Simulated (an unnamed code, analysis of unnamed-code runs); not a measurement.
# Preparing Li3VO4 (Pmn2_1) as a host crystal

Aim: the runs on the perfect crystal Li3VO4 (Pmn2_1) that a defect calculation needs first.

Calculated with the unnamed code; plane-wave PAW DFT, LDA; relaxation of the host's cell and atoms, in the first sound run; inputs show where later runs differ.

### 1. Starting point

It takes space group Pmn2_1 (No. 31, orthorhombic). The conventional cell has a = 6.281 Å, b = 5.415 Å, c = 4.915 Å, α = 90.00°, β = 90.00°, γ = 90.00°. Nearest to Li lie 4 O at 1.94 to 1.97 Å. Nearest to Li lie 4 O at 1.96 to 1.98 Å. V has 4 O at 1.72 to 1.73 Å nearest. Nearest to O lie 1 V at 1.73 Å and 3 Li at 1.95 to 1.97 Å. O has 1 V at 1.72 Å and 3 Li at 1.94 to 1.96 Å nearest. Nearest to O lie 1 V at 1.72 Å and 3 Li at 1.95 to 1.98 Å. Farther neighbours and most contacts between anions are not listed.

### 2. Host cell relaxation

Cell and atoms are relaxed together, until forces and stress fall under their thresholds.

Input file cell/input.yaml:

```yaml
crystal:
  lattice:
    - [6.2807193, 0.0, 0.0]
    - [0.0, 5.4150442, 0.0]
    - [0.0, 0.0, 4.9145493]
  atoms:
    - { symbol: Li, position: [0.24705874, 0.66752214, 0.00990772] }
    - { symbol: Li, position: [0.25294126, 0.33247786, 0.50990772] }
    - { symbol: Li, position: [0.74705874, 0.33247786, 0.50990772] }
    - { symbol: Li, position: [0.75294126, 0.66752214, 0.00990772] }
    - { symbol: Li, position: [0.5, 0.16595634, 0.01162805] }
    - { symbol: Li, position: [0.0, 0.83404366, 0.51162805] }
    - { symbol: V, position: [0.0, 0.16940659, 0.00100965] }
    - { symbol: V, position: [0.5, 0.83059341, 0.50100965] }
    - { symbol: O, position: [0.22611911, 0.32017693, 0.11110106] }
    - { symbol: O, position: [0.0, 0.17236774, 0.6513642] }
    - { symbol: O, position: [0.77388089, 0.32017693, 0.11110106] }
    - { symbol: O, position: [0.27388089, 0.67982307, 0.61110106] }
    - { symbol: O, position: [0.72611911, 0.67982307, 0.61110106] }
    - { symbol: O, position: [0.5, 0.13306736, 0.60977654] }
    - { symbol: O, position: [0.0, 0.86693264, 0.10977654] }
    - { symbol: O, position: [0.5, 0.82763226, 0.1513642] }
basis:
  ecutwfc: 420
  xc_grid: 2
hamiltonian:
  xc: lda
kpoints:
  mp_grid: { grid: [5, 5, 6] }
scf:
  occupations: { method: fixed }
  max_iter: 100
relax:
  f_tol: 0.005
  max_steps: 60
  cell: {}
output:
  forces: true
  stress: true
checkpoint:
  write: "../cell.run"
  compress: false
  write_wavefunctions: false
  write_every: 100000
```

Launch:

```bash
dft run input.yaml --threads 12 --pin off --max-ram 56524MiB --backend cuda --events-out ev --progress --plain --runs-dir out
```

Numbers of over 12 decimals in the logs are rounded to 6 here.

The log of the run:

```text
Engine: dft, aarch64-unknown-linux-gnu
[...]
Pseudopotential: Li, paw, valence charge 3, recommended cutoff 420 eV (normal), Li.paw
Pseudopotential: V, paw, valence charge 13, recommended cutoff 420 eV (normal), V.paw
Pseudopotential: O, paw, valence charge 6, recommended cutoff 420 eV (normal), O.paw
Functional definition: SPW92
[...]
Crystal: 16 atoms, lattice volume = 167.146 Å³
Basis set: ecut = 420 eV, 3255 PW (Γ), exchange–correlation on 90×80×72 points (8 copies of the dense FFT grid, shifted against one another)
Bands: 62, of which v1, the nominal top of the filled ones, is band 46 counted from 1 (45 counted from 0)
[...]
Space group: Pmn21 (ITA 31), of the structure as read, at distance tolerance 5.5e-5 Å
[...]
relax step   1: F+E_penalty+E_count = -11391.35376426 eV  Δ(F+E_penalty+E_count) = +0.000e0 eV  max|allowed force component| = 5.693e-1 eV/Å  Δτ_max = 0.0000 Å  P = -5.517 GPa  Ω = 167.146 Å³  (9 SCF  [...]
[...]
Crystal: 16 atoms, lattice volume = 163.471 Å³
Basis set: ecut = 420 eV, 3193 PW (Γ), exchange–correlation on 90×80×72 points (8 copies of the dense FFT grid, shifted against one another)
[...]
automatic band count: iteration 1 solves 54 bands in place of 62: the levels show a gap, and the empty bands left out lie too high to hold charge; the band table lists the bands solved (type scf.n_ext [...]
[...]
SCF 2 converged in 7 iterations: F = -11391.465021 eV  dr2 = 1.21e-7
[...]
relax step   8: F+E_penalty+E_count = -11391.48384954 eV  Δ(F+E_penalty+E_count) = +3.276e-3 eV  max|allowed force component| = 4.372e-3 eV/Å  Δτ_max = 0.0000 Å  P = -0.039 GPa  Ω = 158.751 Å³  stress [...]
[...]
--- Stress (GPa, compression-positive) ---
       -0.048361       0.000000      -0.000000
        0.000000      -0.034465       0.000000
       -0.000000       0.000000      -0.035107
  P = ⅓ Tr σ = -0.0393 GPa (-0.393 kbar)
--- Band table (eV; the first three rows and the last of 36) ---
[...]
--- Relaxed structure (6 steps of the walk, 6 accepted, 2 SCFs on fresh bases) ---
[...]
```

The job ended after 6.4 s (1 × NVIDIA GB200 with 12 threads of Arm Neoverse V2, shared host; peak memory 1.2 GiB).

Step by step:

```tsv
step	energy less that of the first step (eV)	largest force component (eV/Å)	pressure (GPa)	volume (Å³)
1	0.0000	0.5693	-5.52	167.15
5	-0.1602	0.0016	0.00	159.40
8	-0.1301	0.0044	-0.04	158.75
```

The log counts 2 steps on a newly chosen plane-wave basis, not all of them marked here; energy and pressure can jump at such steps.

```tsv
conventional cell, symmetrised	before	after	change
a (Å)	6.281	6.188	-1.5 %
b (Å)	5.415	5.328	-1.6 %
c (Å)	4.915	4.815	-2.0 %
volume (Å³/atom)	10.45	9.92	-5.0 %
```

The atoms that moved most (Å, as changes of fractional coordinates times the final cell):

```tsv
atom	dx	dy	dz	length
Li6	0.000	-0.018	-0.002	0.018
Li5	0.000	0.018	-0.002	0.018
O10	0.000	-0.006	-0.013	0.014
O16	0.000	0.006	-0.013	0.014
O14	0.000	0.012	0.001	0.012
O15	0.000	-0.012	0.001	0.012
O12	-0.006	-0.003	0.001	0.007
O9	0.006	0.003	0.001	0.007
```

Numbers from this step:

```yaml
pressure: -0.03931 GPa
```

The relaxation ends with a largest force component of 0.0044 eV/Å and a pressure of -0.04 GPa.

### 3. Dielectric tensors of the host

The response to a uniform electric field gives the electronic dielectric tensor.

This step: plane-wave PAW DFPT, PBEsol; dielectric tensors, Born charges and zone-centre modes of the host (unnamed code).

Input file eps/input.yaml:

```yaml
crystal:
  lattice:
    - [6.1884975682, 0.0, 0.0]
    - [0.0, 5.3281037854, 0.0]
    - [0.0, 0.0, 4.8145771048]
  atoms:
    - { symbol: Li, position: [0.2474249587, 0.6671770505, 0.0108649584] }
    - { symbol: Li, position: [0.2525750413, 0.3328229495, 0.5108649584] }
    - { symbol: Li, position: [0.7474249587, 0.3328229495, 0.5108649584] }
    - { symbol: Li, position: [0.7525750413, 0.6671770505, 0.0108649584] }
    - { symbol: Li, position: [0.5, 0.1693582874, 0.0112902956] }
    - { symbol: Li, position: [0.0, 0.8306417126, 0.5112902956] }
    - { symbol: V, position: [0.0, 0.168932656, 0.0014975186] }
    - { symbol: V, position: [0.5, 0.831067344, 0.5014975186] }
    - { symbol: O, position: [0.2270664547, 0.3207498953, 0.1112662307] }
    - { symbol: O, position: [0.0, 0.1712201907, 0.6487196309] }
    - { symbol: O, position: [0.7729335453, 0.3207498953, 0.1112662307] }
    - { symbol: O, position: [0.2729335453, 0.6792501047, 0.6112662307] }
    - { symbol: O, position: [0.7270664547, 0.6792501047, 0.6112662307] }
    - { symbol: O, position: [0.5, 0.1352886477, 0.6100261764] }
    - { symbol: O, position: [0.0, 0.8647113523, 0.1100261764] }
    - { symbol: O, position: [0.5, 0.8287798093, 0.1487196309] }
basis:
  ecutwfc: 420
hamiltonian:
  xc: pbesol
kpoints:
  mp_grid: { grid: [4, 5, 5] }
scf:
  occupations: { method: fixed }
  max_iter: 100
phonons:
  method: dfpt
  dielectric: true
  rigid_motions: translations
```

The log of the run:

```text
[...]
Crystal: 16 atoms, lattice volume = 158.751 Å³
Basis set: ecut = 420 eV, 3069 PW (Γ), exchange–correlation on 96×72×72 points (8 copies of the dense FFT grid, shifted against one another)
Bands: 62, of which v1, the nominal top of the filled ones, is band 46 counted from 1 (45 counted from 0)
[...]
k-points: 51 of 100 (irreducible under 1 space group operation, time reversal used)
[...]
SCF iter   1: F=—  HF=-11493.266095 eV  |F-HF|=—  |Δ(HF+E_count)|=         —  Δρ=1.24e-2  dr2=1.92e-1  ethr=1.77e-3  ⟨swp⟩=4.0  Hψ=9479  notcnv=0  defer=612
[...]
SCF iter   2: F=—  HF=-11493.226007 eV  |F-HF|=—  |Δ(HF+E_count)|=   4.01e-2  Δρ=6.79e-3  dr2=7.96e-2  ethr=2.09e-4  ⟨swp⟩=2.0  Hψ=4663  notcnv=0  defer=687
[...]
SCF iter  13: F=—  HF=-11493.215831 eV  |F-HF|=—  |Δ(HF+E_count)|=  1.42e-10  Δρ=4.68e-7  dr2=4.06e-10  ethr=1.19e-12  ⟨swp⟩=2.0  Hψ=3062  notcnv=0  defer=612
SCF iter  14: F=-11493.215831 eV  HF=-11493.215831 eV  |F-HF|=3.27e-11  |Δ(HF+E_count)|=  4.00e-11  Δρ=1.45e-7  dr2=3.72e-11  ethr=1.00e-12  ⟨swp⟩=11.3  Hψ=17369  notcnv=0
SCF 1 converged in 14 iterations: F = -11493.215831 eV  dr2 = 3.72e-11
[...]
SCF converged after 14 iterations
[...]
```

Elapsed: 11 s, on 1 × NVIDIA GB200 with 12 threads; peak memory 4 GiB; 53 s of CPU time.

Electronic dielectric tensor:

```
3.32 0.00 0.00
0.00 3.19 0.00
0.00 0.00 3.41
```

Static dielectric tensor:

```
6.21 0.00 0.00
0.00 5.90 0.00
0.00 0.00 7.18
```

The principal values of the electronic dielectric tensor are 3.19, 3.32 and 3.41. The principal values of the static dielectric tensor are 5.90, 6.21 and 7.18.

### 4. Primitive cell on a dense mesh

A dense mesh gives the host's converged energy, against which the supercell's sampling is tested.

This step: plane-wave PAW DFT, LDA; single point of the host's primitive cell on a dense mesh (unnamed code).

dense/input.yaml, as its differences from eps/input.yaml of step 3:

```diff
@@ -24,12 +24,9 @@
   ecutwfc: 420
+  xc_grid: 2
 hamiltonian:
-  xc: pbesol
+  xc: lda
 kpoints:
-  mp_grid: { grid: [4, 5, 5] }
+  mp_grid: { grid: [5, 5, 6] }
 scf:
-  occupations: { method: fixed }
-  max_iter: 100
-phonons:
-  method: dfpt
-  dielectric: true
-  rigid_motions: translations
+  occupations: { method: fermi_dirac, width: 0.01 }
+  max_iter: 80
```

The log of the run:

```text
[...]
Crystal: 16 atoms, lattice volume = 158.751 Å³
Basis set: ecut = 420 eV, 3069 PW (Γ), exchange–correlation on 90×72×72 points (8 copies of the dense FFT grid, shifted against one another)
Bands: 62, of which v1, the nominal top of the filled ones, is band 46 counted from 1 (45 counted from 0)
[...]
k-points: 36 of 150 (time reversal used)
[...]
SCF iter   2: F=—  HF=-11391.518189 eV  |F-HF|=—  |Δ(HF+E_count)|=   8.37e-2  Δρ=1.11e-2  dr2=1.98e-1  ethr=3.98e-4  ⟨swp⟩=2.6  Hψ=3878  notcnv=0  defer=432
[...]
SCF iter   8: F=—  HF=-11391.483849 eV  |F-HF|=—  |Δ(HF+E_count)|=   1.60e-6  Δρ=9.73e-6  dr2=1.94e-7  ethr=2.53e-9  ⟨swp⟩=2.7  Hψ=3240  notcnv=0  defer=180
SCF iter   9: F=-11391.483849 eV  HF=-11391.483850 eV  |F-HF|=4.51e-8  |Δ(HF+E_count)|=   1.02e-7  Δρ=5.63e-6  dr2=6.03e-8  ethr=1.73e-10  ⟨swp⟩=2.0  Hψ=3780  notcnv=0
SCF 1 converged in 9 iterations: F = -11391.483849 eV  dr2 = 6.03e-8
[...]
SCF converged after 9 iterations
Free energy (F): -11391.483849 eV
[...]
Fermi energy:    5.331889 eV
[...]
```

The job ended after 1.6 s (1 × NVIDIA GB200 with 12 threads; peak memory 1.1 GiB).

### 5. Self-consistent run

This step: plane-wave PAW DFT, LDA; single point of the defect-free supercell, a test of its k-points (unnamed code).

System of this step: Li3VO4 (Pmn2_1). The cell holds 256 atoms: 96 Li, 32 V and 128 O. Cell: a = 14.362 Å, b = 15.682 Å, c = 16.332 Å, α = 53.3°, β = 61.0°, γ = 65.7°.

Input file pristine.sampling/input.yaml:

```yaml
crystal:
  lattice:
    - [0.0, 10.6562075708, 9.6291542096]
    - [12.3769951364, 0.0, 9.6291542096]
    - [12.3769951364, 10.6562075708, 0.0]
  atoms:
    - { symbol: Li, position: [0.1076542626, 0.3977782166, 0.2259342627] }
    - { symbol: Li, position: [0.3576542626, 0.1477782166, 0.4759342627] }
    - { symbol: Li, position: [0.1477782166, 0.1076542626, 0.018633258] }
    - { symbol: Li, position: [0.3977782166, 0.3576542626, 0.268633258] }
    - { symbol: Li, position: [0.0240657373, 0.231366742, 0.1423457374] }
    - { symbol: Li, position: [0.2740657373, 0.481366742, 0.3923457374] }
    - { symbol: Li, position: [0.231366742, 0.2740657373, 0.1022217834] }
    - { symbol: Li, position: [0.481366742, 0.0240657373, 0.3522217834] }
    - { symbol: Li, position: [0.1701621458, 0.335483002, 0.414516998] }
    - { symbol: Li, position: [0.4201621458, 0.0854830021, 0.164516998] }
    - { symbol: Li, position: [0.0854830021, 0.1701621458, 0.3298378542] }
    - { symbol: Li, position: [0.335483002, 0.4201621458, 0.0798378543] }
    - { symbol: V, position: [0.0426075436, 0.4581412156, 0.0418587844] }
    - { symbol: V, position: [0.2926075436, 0.2081412156, 0.2918587844] }
    - { symbol: V, position: [0.2081412156, 0.0426075436, 0.2073924564] }
    - { symbol: V, position: [0.4581412156, 0.2926075436, 0.4573924564] }
    - { symbol: O, position: [0.0512374178, 0.0043956976, 0.1091375298] }
    - { symbol: O, position: [0.3012374178, 0.2543956976, 0.3591375298] }
    - { symbol: O, position: [0.2049849554, 0.11937486, 0.38062514] }
    - { symbol: O, position: [0.4549849554, 0.36937486, 0.13062514] }
    - { symbol: O, position: [0.1647706452, 0.3908624702, 0.4956043024] }
    - { symbol: O, position: [0.4147706452, 0.1408624702, 0.2456043024] }
    - { symbol: O, position: [0.0043956976, 0.3012374178, 0.3352293548] }
    - { symbol: O, position: [0.2543956976, 0.0512374178, 0.0852293548] }
    - { symbol: O, position: [0.1408624702, 0.1647706452, 0.1987625822] }
    - { symbol: O, position: [0.3908624702, 0.4147706452, 0.4487625822] }
    - { symbol: O, position: [0.061328706, 0.2436843822, 0.0063156178] }
    - { symbol: O, position: [0.311328706, 0.4936843822, 0.2563156178] }
    - { symbol: O, position: [0.2436843822, 0.311328706, 0.188671294] }
    - { symbol: O, position: [0.4936843822, 0.061328706, 0.438671294] }
[... 220 atom lines left out ...]
    - { symbol: O, position: [0.561328706, 0.7436843822, 0.5063156178] }
    - { symbol: O, position: [0.8113287061, 0.9936843822, 0.7563156178] }
    - { symbol: O, position: [0.7436843822, 0.8113287061, 0.688671294] }
    - { symbol: O, position: [0.9936843822, 0.561328706, 0.938671294] }
    - { symbol: O, position: [0.61937486, 0.9549849554, 0.7950150446] }
    - { symbol: O, position: [0.86937486, 0.7049849554, 0.5450150446] }
basis:
  ecutwfc: 420
  xc_grid: 2
hamiltonian:
  xc: lda
kpoints:
  mp_grid: { grid: [1, 1, 1] }
scf:
  occupations: { method: fermi_dirac, width: 0.01 }
  max_iter: 80
```

The log of the run:

```text
[...]
Crystal: 256 atoms, lattice volume = 2540.014 Å³
Basis set: ecut = 420 eV, 49591 PW (Γ), exchange–correlation on 192×216×240 points (8 copies of the dense FFT grid, shifted against one another)
Bands: 992, of which v1, the nominal top of the filled ones, is band 736 counted from 1 (735 counted from 0)
[...]
k-points: 1
[...]
SCF iter   9: F=—  HF=-182263.713250 eV  |F-HF|=—  |Δ(HF+E_count)|=   1.41e-6  Δρ=5.84e-6  dr2=1.02e-6  ethr=6.79e-11  ⟨swp⟩=2.0  Hψ=1593  notcnv=0
SCF iter  10: F=-182263.713250 eV  HF=-182263.713250 eV  |F-HF|=5.84e-7  |Δ(HF+E_count)|=   4.94e-8  Δρ=5.32e-6  dr2=6.42e-7  ethr=6.79e-11  ⟨swp⟩=2.0  Hψ=1593  notcnv=0
SCF 1 converged in 10 iterations: F = -182263.713250 eV  dr2 = 6.42e-7
[...]
SCF converged after 10 iterations
Free energy (F): -182263.713250 eV
[...]
Fermi energy:    5.341357 eV
[...]
```

Elapsed: 2.2 s, on 1 × NVIDIA GB200 with 12 threads; peak memory 1.5 GiB.

This step gave:

```yaml
energy_over_dense_mesh: 1.11e-4 eV/atom
```

### 6. Defect free supercell relaxed from its symmetric sites

This cell, the one that will hold the defects, is built from the relaxed host. Its coarser k-points can move the atoms a little, so it is relaxed from the symmetric sites, as the reference for the test of stability.

This step: plane-wave PAW DFT, LDA; relaxation of the defect-free supercell from its symmetric sites (unnamed code).

pristine.symmetric/input.yaml, as its differences from pristine.sampling/input.yaml of step 5:

```diff
@@ -53 +53,12 @@
   max_iter: 80
+output:
+  forces: true
+relax:
+  f_tol: 0.01
+  max_steps: 60
+  escape_saddle: false
+checkpoint:
+  write: "../pristine.symmetric.run"
+  compress: false
+  write_wavefunctions: false
+  write_every: 100000
```

The log of the run:

```text
[...]
Crystal: 256 atoms, lattice volume = 2540.014 Å³
Basis set: ecut = 420 eV, 49591 PW (Γ), exchange–correlation on 192×216×240 points (8 copies of the dense FFT grid, shifted against one another)
Bands: 992, of which v1, the nominal top of the filled ones, is band 736 counted from 1 (735 counted from 0)
[...]
SCF 1 converged in 9 iterations: F = -182263.713250 eV  dr2 = 8.71e-7
[...]
relax step   1: F+E_penalty+E_count = -182263.71324963 eV  Δ(F+E_penalty+E_count) = +0.000e0 eV  max|allowed force component| = 4.646e-3 eV/Å  Δτ_max = 0.0000 Å  (9 SCF iters, dr2 threshold 2.50e-6 eV [...]
[...]
SCF iter   2: F=—  HF=-182263.713250 eV  |F-HF|=—  |Δ(HF+E_count)|=   2.08e-8  Δρ=5.21e-6  dr2=7.76e-7  ethr=5.84e-11  ⟨swp⟩=3.0  Hψ=1406  notcnv=0  defer=192
SCF iter   3: F=-182263.713250 eV  HF=-182263.713250 eV  |F-HF|=7.22e-9  |Δ(HF+E_count)|=   9.05e-8  Δρ=1.38e-6  dr2=7.72e-8  ethr=6.79e-12  ⟨swp⟩=2.0  Hψ=2657  notcnv=0
SCF 2 converged in 3 iterations: F = -182263.713250 eV  dr2 = 7.72e-8
relax step   2: F+E_penalty+E_count = -182263.71325019 eV  Δ(F+E_penalty+E_count) = -5.595e-7 eV  max|allowed force component| = 4.694e-3 eV/Å  Δτ_max = 0.0000 Å  (3 SCF iters, accepted)
SCF converged after 3 iterations
[...]
```

It took 2.9 s on 1 × NVIDIA GB200 with 12 threads; peak memory 1.7 GiB; 7.2 s of CPU time.

Hardly anything moved in the relaxation; the energy changed by under 0.2 meV an atom.

### 7. Defect free supercell relaxed from displaced atoms

This step: plane-wave PAW DFT, LDA; relaxation of the defect-free supercell from random displacements, a test of the host's stability (unnamed code).

pristine.rattled/input.yaml, as its differences from pristine.symmetric/input.yaml of step 6:

```diff
@@ -57,6 +57,6 @@
   f_tol: 0.01
-  max_steps: 60
-  escape_saddle: false
+  max_steps: 120
+  random_displacement: { amplitude: 0.08, seed: 57 }
 checkpoint:
-  write: "../pristine.symmetric.run"
+  write: "../pristine.rattled.run"
   compress: false
```

The log of the run:

```text
[...]
Crystal: 256 atoms, lattice volume = 2540.014 Å³
Basis set: ecut = 420 eV, 49591 PW (Γ), exchange–correlation on 192×216×240 points (8 copies of the dense FFT grid, shifted against one another)
Bands: 992, of which v1, the nominal top of the filled ones, is band 736 counted from 1 (735 counted from 0)
[...]
k-points: 1
[...]
relax step   1: F+E_penalty+E_count = -182248.38926888 eV  Δ(F+E_penalty+E_count) = +0.000e0 eV  max|allowed force component| = 7.271e0 eV/Å  Δτ_max = 0.0000 Å  (12 SCF iters, dr2 threshold 2.50e-6 eV [...]
[...]
SCF iter   2: F=—  HF=-182259.233827 eV  |F-HF|=—  |Δ(HF+E_count)|=   2.90e-1  Δρ=4.95e-3  dr2=4.59e-1  ethr=1.12e-4  ⟨swp⟩=11.0  Hψ=1376  notcnv=0  defer=232
[...]
SCF iter   8: F=-182259.134620 eV  HF=-182259.134654 eV  |F-HF|=3.35e-5  |Δ(HF+E_count)|=   7.77e-5  Δρ=4.86e-5  dr2=6.20e-5  ethr=6.79e-9  ⟨swp⟩=2.0  Hψ=2623  notcnv=0
SCF 2 converged in 8 iterations: F = -182259.134620 eV  dr2 = 6.20e-5
[...]
SCF 5 converged in 3 iterations: F = -182263.713182 eV  dr2 = 2.93e-8
relax step   5: F+E_penalty+E_count = -182263.71318247 eV  Δ(F+E_penalty+E_count) = -1.046e-7 eV  max|allowed force component| = 9.592e-3 eV/Å  Δτ_max = 0.0000 Å  (3 SCF iters, accepted)
SCF converged after 3 iterations
[...]
```

Run time: 9.6 s. Hardware: 1 × NVIDIA GB200 with 12 threads; peak memory 1.6 GiB; 22 s of CPU time.

Relaxation path:

```tsv
step	energy less that of the first step (eV)	largest force component (eV/Å)
1	0.0000	7.2709
3	-15.3007	0.0916
5	-15.3239	0.0096
```

The relaxation ends 60 meV an atom lower than the displaced start, with a largest force component of 0.0096 eV/Å.

### 8. Summary of results

```json
{
 "primitive cell vectors, lengths": "6.188, 5.328, 4.815 Å",
 "electronic dielectric constant": "(3.32, 3.19, 3.41) along x, y and z",
 "static dielectric constant": "(6.21, 5.90, 7.18) along x, y and z",
 "gap on the k-mesh of the response run (PBEsol)": "4.17 eV",
 "supercell relaxed in its symmetry less the displaced and relaxed one": "0.000 eV",
 "energy an atom at the zone centre alone less that on the dense mesh": "0.000 eV"
}
```

**Reading.** Step 7: The energy fell by 15.324 eV from the randomly displaced start; the atoms end within 0.005 Å of the sites as typed, once the mean shift is taken out. The displaced cell ends within 0.01 eV of the symmetric one relaxed in its symmetry, so no lower structure shows in this supercell. The k-mesh can miss the band edges, so this gap is an upper bound at this level. All at zero temperature.

[Logs are printed without paths, hosts, clocks, repeated set-up lines and the standing remarks that a program may print on its own settings, such as how far it seeks lower states.]

[Hosts, paths, dates, database ids (printed as entryN), source tags and the programs' standing remarks are cut or masked in the printed files.]

[Runs of the host that timed out are not shown.]

[For some hosts the program warned that the k-mesh of the response run may be too coarse for force constants and the static dielectric constant; such warnings are not always shown.]
